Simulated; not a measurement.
# Vibrations at H_i in MgS (Fm-3m)

Aim: the vibrational modes that H_i brings to MgS (Fm-3m) at charge +1. Model: a cell of 54 host atoms with 1 H put in, relaxed beforehand.

Method: plane-wave PAW DFT, PBE; finite-displacement force constants among the atoms nearest to a defect, the others at rest.

### Step 1. The starting structure

The cell holds 55 atoms: 27 Mg, 27 S and 1 H. Its edges and angles: a = 11.094 Å, b = 11.094 Å, c = 11.094 Å, α = 60.0°, β = 60.0°, γ = 60.0°. It derives from MgS (space group Fm-3m). Nearest the centre at fractional (0.587, 0.413, 0.413): H55 at 1.05 Å, S28 at 1.34 Å, Mg45 at 1.50 Å, S22 at 2.76 Å, S40 at 2.87 Å, S26 at 2.88 Å, S44 at 2.94 Å, Mg47 at 3.01 Å. The cell carries charge +1.

The cell's shortest repeat is 11.1 Å.

### Step 2. Vibrational modes, charge +1

Displacing only the atoms next to the defect is far cheaper than the whole cell and serves for modes that stay there; each atom costs up to six self-consistent solves.

The 5 atoms nearest to the defect's light atom are displaced in turn, the others stay at rest.

Input file phon.qp1/input.yaml:

```yaml
crystal:
  lattice:
    - [0.0, 7.84459926, 7.84459926]
    - [7.84459926, 0.0, 7.84459926]
    - [7.84459926, 7.84459926, 0.0]
  atoms:
    - { symbol: Mg, position: [0.00080192772, -0.00143487345, -0.00155730744] }
    - { symbol: S, position: [0.16793719124, 0.1668746164, 0.16557917025] }
    - { symbol: Mg, position: [0.00254089591, -0.00063323226, 0.33268469601] }
    - { symbol: S, position: [0.17036717088, 0.16656462753, 0.49968411251] }
    - { symbol: Mg, position: [0.00034649803, 0.00266584733, 0.66350039167] }
    - { symbol: S, position: [0.16267652502, 0.16286541192, 0.83657263167] }
    - { symbol: Mg, position: [0.0007905058, 0.33417480182, -0.00154249377] }
    - { symbol: S, position: [0.16850106932, 0.50132481248, 0.16614852515] }
    - { symbol: Mg, position: [0.00382013144, 0.33385270353, 0.33149638958] }
    - { symbol: S, position: [0.16757607287, 0.50115697382, 0.50172365328] }
    - { symbol: Mg, position: [-0.00093554653, 0.33533838207, 0.66420637717] }
    - { symbol: S, position: [0.16510013663, 0.50212765299, 0.83414936623] }
    - { symbol: Mg, position: [0.00080453712, 0.6688408236, -0.00155977694] }
    - { symbol: S, position: [0.16802210708, 0.83333076233, 0.16566664198] }
    - { symbol: Mg, position: [0.00125669468, 0.66725890733, 0.33339537448] }
    - { symbol: S, position: [0.16872547004, 0.83244390498, 0.50027750875] }
    - { symbol: Mg, position: [-0.00222079052, 0.66992231995, 0.66540474272] }
    - { symbol: S, position: [0.1649350524, 0.83605393189, 0.83431017795] }
    - { symbol: Mg, position: [0.33503973116, -0.00063990376, 0.00018752023] }
    - { symbol: S, position: [0.50203795217, 0.16656596839, 0.16801262737] }
    - { symbol: Mg, position: [0.33442496384, 0.00069548247, 0.33207086536] }
    - { symbol: S, position: [0.50081689144, 0.1800270342, 0.49843099397] }
    - { symbol: Mg, position: [0.33390423439, -2.974401e-05, 0.66534374964] }
    - { symbol: S, position: [0.49752551111, 0.17120678006, 0.83167479527] }
    - { symbol: Mg, position: [0.33384663828, 0.33385477384, 0.00146906587] }
    - { symbol: S, position: [0.50407531442, 0.50116466707, 0.16521402044] }
    - { symbol: Mg, position: [0.33420268932, 0.33627552406, 0.33184089868] }
    - { symbol: S, position: [0.5007843677, 0.49850151643, 0.49845898018] }
    - { symbol: Mg, position: [0.31061994147, 0.32665817539, 0.68862815347] }
    - { symbol: S, position: [0.49897141045, 0.50219485245, 0.83051738907] }
    - { symbol: Mg, position: [0.33575213829, 0.6672624559, -0.00110052083] }
    - { symbol: S, position: [0.50263170706, 0.83243936946, 0.16637336163] }
    - { symbol: Mg, position: [0.32944112792, 0.67331397226, 0.32708186264] }
    - { symbol: S, position: [0.50079769892, 0.82779375448, 0.49844982964] }
    - { symbol: Mg, position: [0.32185502319, 0.67417454138, 0.67738580408] }
    - { symbol: S, position: [0.49956330554, 0.83736852928, 0.82888269383] }
    - { symbol: Mg, position: [0.66585729496, 0.00266350711, -0.00201036519] }
    - { symbol: S, position: [0.83892578113, 0.16287524115, 0.16032367859] }
    - { symbol: Mg, position: [0.6676951557, -1.724285e-05, 0.33155155784] }
    - { symbol: S, position: [0.83403907116, 0.17120211731, 0.49517282913] }
    - { symbol: Mg, position: [0.66740509805, 0.00306736579, 0.66504793782] }
    - { symbol: S, position: [0.83358360905, 0.16776962701, 0.83122644305] }
    - { symbol: Mg, position: [0.66656114297, 0.33534355262, -0.00328868944] }
    - { symbol: S, position: [0.836506779, 0.50213147896, 0.16274327553] }
    - { symbol: Mg, position: [0.69098356831, 0.32667102217, 0.30826056012] }
    - { symbol: S, position: [0.83287323652, 0.50219108609, 0.49661773202] }
    - { symbol: Mg, position: [0.67216766562, 0.33058534794, 0.66980888498] }
    - { symbol: S, position: [0.83367095225, 0.50114010707, 0.83131124909] }
    - { symbol: Mg, position: [0.66775380691, 0.66992055022, -0.00457238094] }
    - { symbol: S, position: [0.83667049415, 0.83605693768, 0.16257625092] }
    - { symbol: Mg, position: [0.67974890332, 0.67417850515, 0.31949507653] }
    - { symbol: S, position: [0.83123568734, 0.8373687018, 0.49721012385] }
    - { symbol: Mg, position: [0.66717705853, 0.66794579398, 0.66482311959] }
    - { symbol: S, position: [0.83310059427, 0.83672784042, 0.83074782147] }
    - { symbol: H, position: [0.50077803136, 0.37305345951, 0.49844649802] }
  host:
    repeats: [3, 3, 3]
    atoms:
      - { symbol: Mg, position: [0.0, 0.0, 0.0] }
      - { symbol: S, position: [0.5, 0.5, 0.5] }
total_charge: 1
basis:
  ecutwfc: 420
  xc_grid: 2
hamiltonian:
  xc: pbe
kpoints:
  mp_grid: { grid: [1, 1, 1] }
scf:
  occupations: { method: fermi_dirac, width: 0.01 }
  max_iter: 100
output: {}
checkpoint:
  read: "../qp1.relax_smeared.run"
  write: "../phon.qp1.run"
  compress: false
  write_wavefunctions: false
  write_every: 100000
phonons:
  supercell: [1, 1, 1]
  displaced_sites: [21, 27, 28, 44, 54]
```

Run with:

```
$ dft run input.yaml --threads 4 --pin off --max-ram 7536MiB --backend cpu --events-out ev --progress --plain --runs-dir out
```

Numbers of over 12 decimals in the logs are rounded to 6 here.

The log of the run:

```text
[... repeated set-up lines and file paths are left out, and long positions are rounded to six places ...]
Engine: dft, x86_64-unknown-linux-gnu
Pseudopotentials: kind: paw
Pseudopotential: Mg, paw, valence charge 10, recommended cutoff 420 eV (normal), Mg.paw
Pseudopotential: S, paw, valence charge 6, recommended cutoff 420 eV (normal), S.paw
Pseudopotential: H, paw, valence charge 1, recommended cutoff 420 eV (normal), H.paw
Functional definition: PBE
  parameter kappa = 0.804
  parameter beta = 0.066725
  exchange = pbe_x(kappa = kappa, mu = beta*pi^2/3)
  correlation = pbe_c(beta = beta)
Crystal: 55 atoms, lattice volume = 965.478 Å³
Basis set: ecut = 420 eV, 18883 PW (Γ), exchange–correlation on 150×150×150 points (8 copies of the dense FFT grid, shifted against one another)
Bands: 271, of which v1, the nominal top of the filled ones, is band 216 counted from 1 (215 counted from 0)
Symmetry: 1 space group operations
k-points: 1
Non-local potential: Mg, projectors of the file, l = 0: 3, l = 1: 2, l = 2: 1
Non-local potential: S, projectors of the file, l = 0: 2, l = 1: 2, l = 2: 2
Non-local potential: H, projectors of the file, l = 0: 2, l = 1: 1
PAW form: soft (Blöchl's): semilocal exchange-correlation on the pseudo side does not see the compensation charge
PAW one-centre angular grid: Mg, 110 points (default); XC on 64 Gauss nodes
PAW one-centre angular grid: S, 110 points (default); XC on 64 Gauss nodes
PAW one-centre angular grid: H, 110 points (default); XC on 64 Gauss nodes
Initial density: read from a saved state, or passed on in memory by an earlier SCF of this step, an earlier step, the calling program or the single point that the run made first
Initial wavefunctions: those read from a saved state, or passed on in memory by an earlier step or the calling program
Functional: x = pbe(κ = 0.804, μ = 0.219515), c = pbe(β = 0.066725)
iter 1 solved again at ethr=1.73e-11 eV; its pass at ethr=3.10e-3 eV (dr2=7.47e-8 eV) is discarded
SCF iter   1: F=—  HF=-76392.311680 eV  |F-HF|=—  |Δ(HF+E_count)|=         —  Δρ=2.49e-6  dr2=7.49e-8  ethr=1.73e-11  ⟨swp⟩=1.0  Hψ=753  notcnv=0
preconditioner: auto → Resta (q_TF=auto, 2.386 Å⁻¹)  ε∞=4.1  [insulator: Δε(μ)=3.142 eV  Ē_g=9.993 eV  σ=0.010 eV  W_gap=1.00  n_scr=228 (ndim 8)  ℏωp=17.6 eV  f_vac=0.000  D(μ)=0.00/eV (n_scr^D=0)  ε∞_Penn≈4.1]
SCF iter   2: F=—  HF=-76392.311680 eV  |F-HF|=—  |Δ(HF+E_count)|=   8.53e-9  Δρ=1.53e-6  dr2=2.78e-8  ethr=1.73e-11  ⟨swp⟩=2.0  Hψ=312  notcnv=0
SCF iter   3: F=—  HF=-76392.311680 eV  |F-HF|=—  |Δ(HF+E_count)|=   9.40e-9  Δρ=3.13e-7  dr2=1.36e-9  ethr=6.43e-12  ⟨swp⟩=2.0  Hψ=379  notcnv=0
SCF iter   4: F=-76392.311680 eV  HF=-76392.311680 eV  |F-HF|=2.91e-11  |Δ(HF+E_count)|=  3.78e-10  Δρ=6.13e-8  dr2=3.26e-11  ethr=1.00e-12  ⟨swp⟩=4.0  Hψ=1032  notcnv=0
SCF 1 converged in 4 iterations: F = -76392.311680 eV  dr2 = 3.26e-11
[...]
SCF 2 converged in 7 iterations: F = -76392.311668 eV  dr2 = 1.46e-12
[...]
SCF 3 converged in 6 iterations: F = -76392.311661 eV  dr2 = 1.71e-12
[...]
SCF 4 converged in 7 iterations: F = -76392.311667 eV  dr2 = 1.19e-12
[...]
SCF 5 converged in 6 iterations: F = -76392.311667 eV  dr2 = 1.83e-12
[...]
SCF 6 converged in 7 iterations: F = -76392.311659 eV  dr2 = 1.95e-12
[...]
SCF 7 converged in 6 iterations: F = -76392.311661 eV  dr2 = 1.69e-12
[...]
SCF 8 converged in 7 iterations: F = -76392.311653 eV  dr2 = 1.14e-12
[...]
SCF 9 converged in 6 iterations: F = -76392.311651 eV  dr2 = 2.41e-12
[...]
SCF 10 converged in 7 iterations: F = -76392.311678 eV  dr2 = 1.47e-12
[...]
SCF 11 converged in 6 iterations: F = -76392.311677 eV  dr2 = 5.91e-12
[...]
SCF 12 converged in 7 iterations: F = -76392.311654 eV  dr2 = 1.14e-12
[...]
SCF 13 converged in 6 iterations: F = -76392.311650 eV  dr2 = 2.07e-12
[...]
SCF 14 converged in 7 iterations: F = -76392.311641 eV  dr2 = 1.16e-12
[...]
SCF 27 converged in 6 iterations: F = -76392.311660 eV  dr2 = 1.89e-12
[...]
SCF 28 converged in 7 iterations: F = -76392.311668 eV  dr2 = 1.16e-12
[...]
SCF 29 converged in 6 iterations: F = -76392.311666 eV  dr2 = 1.86e-12
[...]
SCF 30 converged in 7 iterations: F = -76392.311667 eV  dr2 = 1.37e-12
[...]
SCF 31 converged in 6 iterations: F = -76392.311662 eV  dr2 = 1.81e-12
SCF converged after 4 iterations
Free energy (F): -76392.311680 eV
Harris-Foulkes:  -76392.311680 eV  (|F-HF|=2.91e-11)
Internal energy: -76392.311680 eV  (E = F + TS)
E sigma→0 (E₀):  -76392.311680 eV
Fermi energy:    7.904692 eV
--- Per-component energies (eV) ---
  E_band       = -9019.584990
  E_kinetic    = 5024.701389
  E_local      = -45226.949245  (includes V_loc(G=0)·N_el)
  E_nonlocal   = 3327.210165
  E_hartree    = 16101.543323
  E_xc         = -3451.695576
  E_vxc        = -3432.914933  (∫ρ·V_xc dr)
  E_paw        = -24116.396387  (= ΣΔE_a)
  E_vpaw       = -914.718059  (= ΣTr[D̂ρ^β])
  E_aug_tail   = -0.001166  (compensation charges beyond the density's cutoff)
  E_ewald      = -28050.724183
  E_smearing   = -0.000000  (= −TS)
  E_closure    = -0.000000  (closes the sum)
  E_deformation_potential = 13.323518  (in the stress; not in F)
  Σ components = -76392.311680   (vs F -76392.311680, Δ=0.00e0)
--- Forces (eV/Å), atoms counted from 1 ---
  atom   1  Mg    -0.00024313     0.00010772    -0.00033348
  atom   2  S     -0.00005830     0.00034490    -0.00011918
  [... 19 atoms left out ...]
  atom  22  S     -0.00108079     0.00001643    -0.00178976
  [... 3 atoms left out ...]
  atom  26  S     -0.00007839     0.00033881    -0.00000582
  [... 1 atom left out ...]
  atom  28  S     -0.00042755     0.00004106     0.00050731
  [... 4 atoms left out ...]
  atom  33  Mg     0.00099676    -0.00077004     0.00063835
  [... 6 atoms left out ...]
  atom  40  S      0.00007927    -0.00064166    -0.00022371
  [... 3 atoms left out ...]
  atom  44  S      0.00034131    -0.00013316    -0.00083452
  atom  45  Mg    -0.00010109     0.00029066     0.00086464
  [... 1 atom left out ...]
  atom  47  Mg     0.00082474     0.00060243     0.00060271
  [... 3 atoms left out ...]
  atom  51  Mg     0.00003275     0.00013475    -0.00084644
  [... 3 atoms left out ...]
  atom  55  H      0.00044945     0.00012378     0.00081330
  max |Σ_I F_I| component: 2.34e-6 eV/Å
--- Band table (eV) ---
  k-point 0: bands = ["-68.6582", "-68.6581", "-68.6575", "-68.6572", [... 263 left out ...] "13.8600", "13.8807", "13.8872", "13.9000"]
--- Phonons: 30 displaced members + reference (amplitude 0.0025 Å, Σ member SCF iterations 198) ---
  symmetry images taken by strict's conditions (phonons.symmetry_images: auto; settled by no image being taken that strict refuses)
  force constants formed among 5 of 55 sites (S 21, S 27, Mg 28, Mg 44, H 54); the other 50 at rest. The modes move the named sites alone.
  the frequencies, the zero-point energy and the sums are of the block with the acoustic sum rule laid on its rows. Row sums over every site: 2.9e-4 eV/Å² at the most
  transpose residual: 5.3e-5 eV/Å²
  largest component of a force at the reference: 1.8e-3 eV/Å on a named site, 1.7e-3 eV/Å on a site at rest
  frequencies among the named sites at Γ of the cell (cm⁻¹): 109.82 152.39 174.28 178.05 183.10 199.27 212.66 216.69 221.71 242.98 254.65 283.69 468.29 956.44 2031.92
  unstable modes among the named sites: 0
  frequencies as built, with no sum rule (cm⁻¹): 109.80 152.39 174.28 178.05 183.10 199.28 212.67 216.69 221.71 242.98 254.65 283.69 468.31 956.45 2031.91
  zero-point energy: 0.364883 eV/cell   skipped modes (ω ≤ 0): 0
  not written: the harmonic force-constant file, the file of eigenvectors (these modes' are written with the force constants), the density of states and the dispersion, which are of every site
```

Elapsed: 98 s, on 4 threads of Intel Xeon Platinum 8488C (Sapphire Rapids), shared host; peak memory 1.2 GiB.

In the SCF lines HF is the Harris–Foulkes energy and dr2 the Hartree energy of the density residual, in eV; the loop may stop once dr2 is under the threshold and the program's other checks hold. Hψ counts applications of the Hamiltonian.

Frequencies (cm⁻¹): 110, 152, 174, 178, 183, 199, 213, 217, 222, 243, 255, 284, 468, 956, 2032.

The highest modes, neighbours within 0.3 cm⁻¹ together, with the atoms that hold the largest share of the mass-weighted motion:

```
mode (cm⁻¹)  modes     mostly on  share
       2032      1           H55   0.96
        956      1           H55   0.98
        468      1           H55   0.97
        284      1    2 Mg atoms   0.98
        255      1    2 Mg atoms   0.83
        243      1    2 Mg atoms   0.83
        222      1    2 Mg atoms   0.87
        217      1           S22   0.59
        213      1    2 Mg atoms   1.00
        199      1  S22 and 2 Mg   0.99
        183      1           S22   0.70
        178      1           S22   0.76
```

Displacements in the mode at 2032 cm⁻¹, the longest set to 1:

```
atom      x     y      z
 H55   0.71  0.00   0.71
 S28  -0.02  0.00  -0.02
```

The same force constants with one atom's mass changed (harmonic; one of equivalent atoms and modes; a selection: the three modes with most weight on each atom were tried, and rows pass where the shift fits the atom's share). 0.113 u is the muon, whose zero-point motion makes the harmonic value poor.

```
atom  mass (u)  new mass (u)  mode (cm⁻¹)  with the new mass (cm⁻¹)  old over new
 H55     1.008         0.113         2032                      5955         0.341
 H55     1.008         0.113          956                      2827         0.338
 H55     1.008         0.113          468                      1379         0.340
 H55     1.008         2.014         2032                      1465         1.387
 H55     1.008         2.014          956                       684         1.399
 H55     1.008         2.014          468                       339         1.383
 H55     1.008         3.016         2032                      1219         1.667
 H55     1.008         3.016          956                       565         1.693
 H55     1.008         3.016          468                       286         1.635
 S22    32.060        33.968          217                       214         1.015
 S22    32.060        33.968          183                       180         1.020
 S22    32.060        33.968          178                       175         1.017
 S28    32.060        33.968          174                       170         1.027
 S28    32.060        33.968          152                       148         1.029
 S28    32.060        33.968          110                       107         1.023
```

### Step 3. What came out

| Item | Value |
| --- | --- |
| atoms displaced | 5 |
| highest modes | 2032, 956, 468, 284 cm⁻¹ |
| highest mode lies on | H55, share 0.96 |

The highest mode among the displaced atoms lies at 2032 cm⁻¹, with a share of 0.96 on H55. More than 3 % above the host's highest zone-centre mode (389 cm⁻¹, from a linear-response run of the host's unit cell, which may be at another functional or a lower cutoff, so it is good to some per cent) lie 2032 cm⁻¹ (H55), 956 cm⁻¹ (H55), 468 cm⁻¹ (H55). A mode above the host's spectrum can't spread into the crystal, and holding atoms can only lower the highest mode, so that one is local unless the host has higher modes off the zone centre. In the relaxed cell the nearest neighbours of H55 are S28 at 1.39 Å, S22 at 2.14 Å and Mg29 at 2.17 Å. Deuterium moves the 2032 cm⁻¹ mode to 1465 cm⁻¹, a ratio of 1.387 against √2 = 1.414 for a hydrogen on a fixed wall. These values are harmonic: anharmonicity lowers a free stretch of hydrogen by some per cent, and for hydrogen in a short hydrogen bond or a bridge it is much larger. Limits: harmonic modes at zero temperature, the far atoms held, one cell of 55 atoms sampled at the zone centre, and PBE's own bond lengths, which move frequencies by a few per cent.

[Logs are printed without paths, hosts, clocks, repeated set-up lines and the standing remarks that a program may print on its own settings, such as how far it seeks lower states.]

[Hosts, paths, dates, database ids (printed as entryN), source tags and the programs' standing remarks are cut or masked in the printed files.]

[For some hosts the program warned that the k-mesh of the response run may be too coarse for force constants and the static dielectric constant; such warnings are not shown here.]
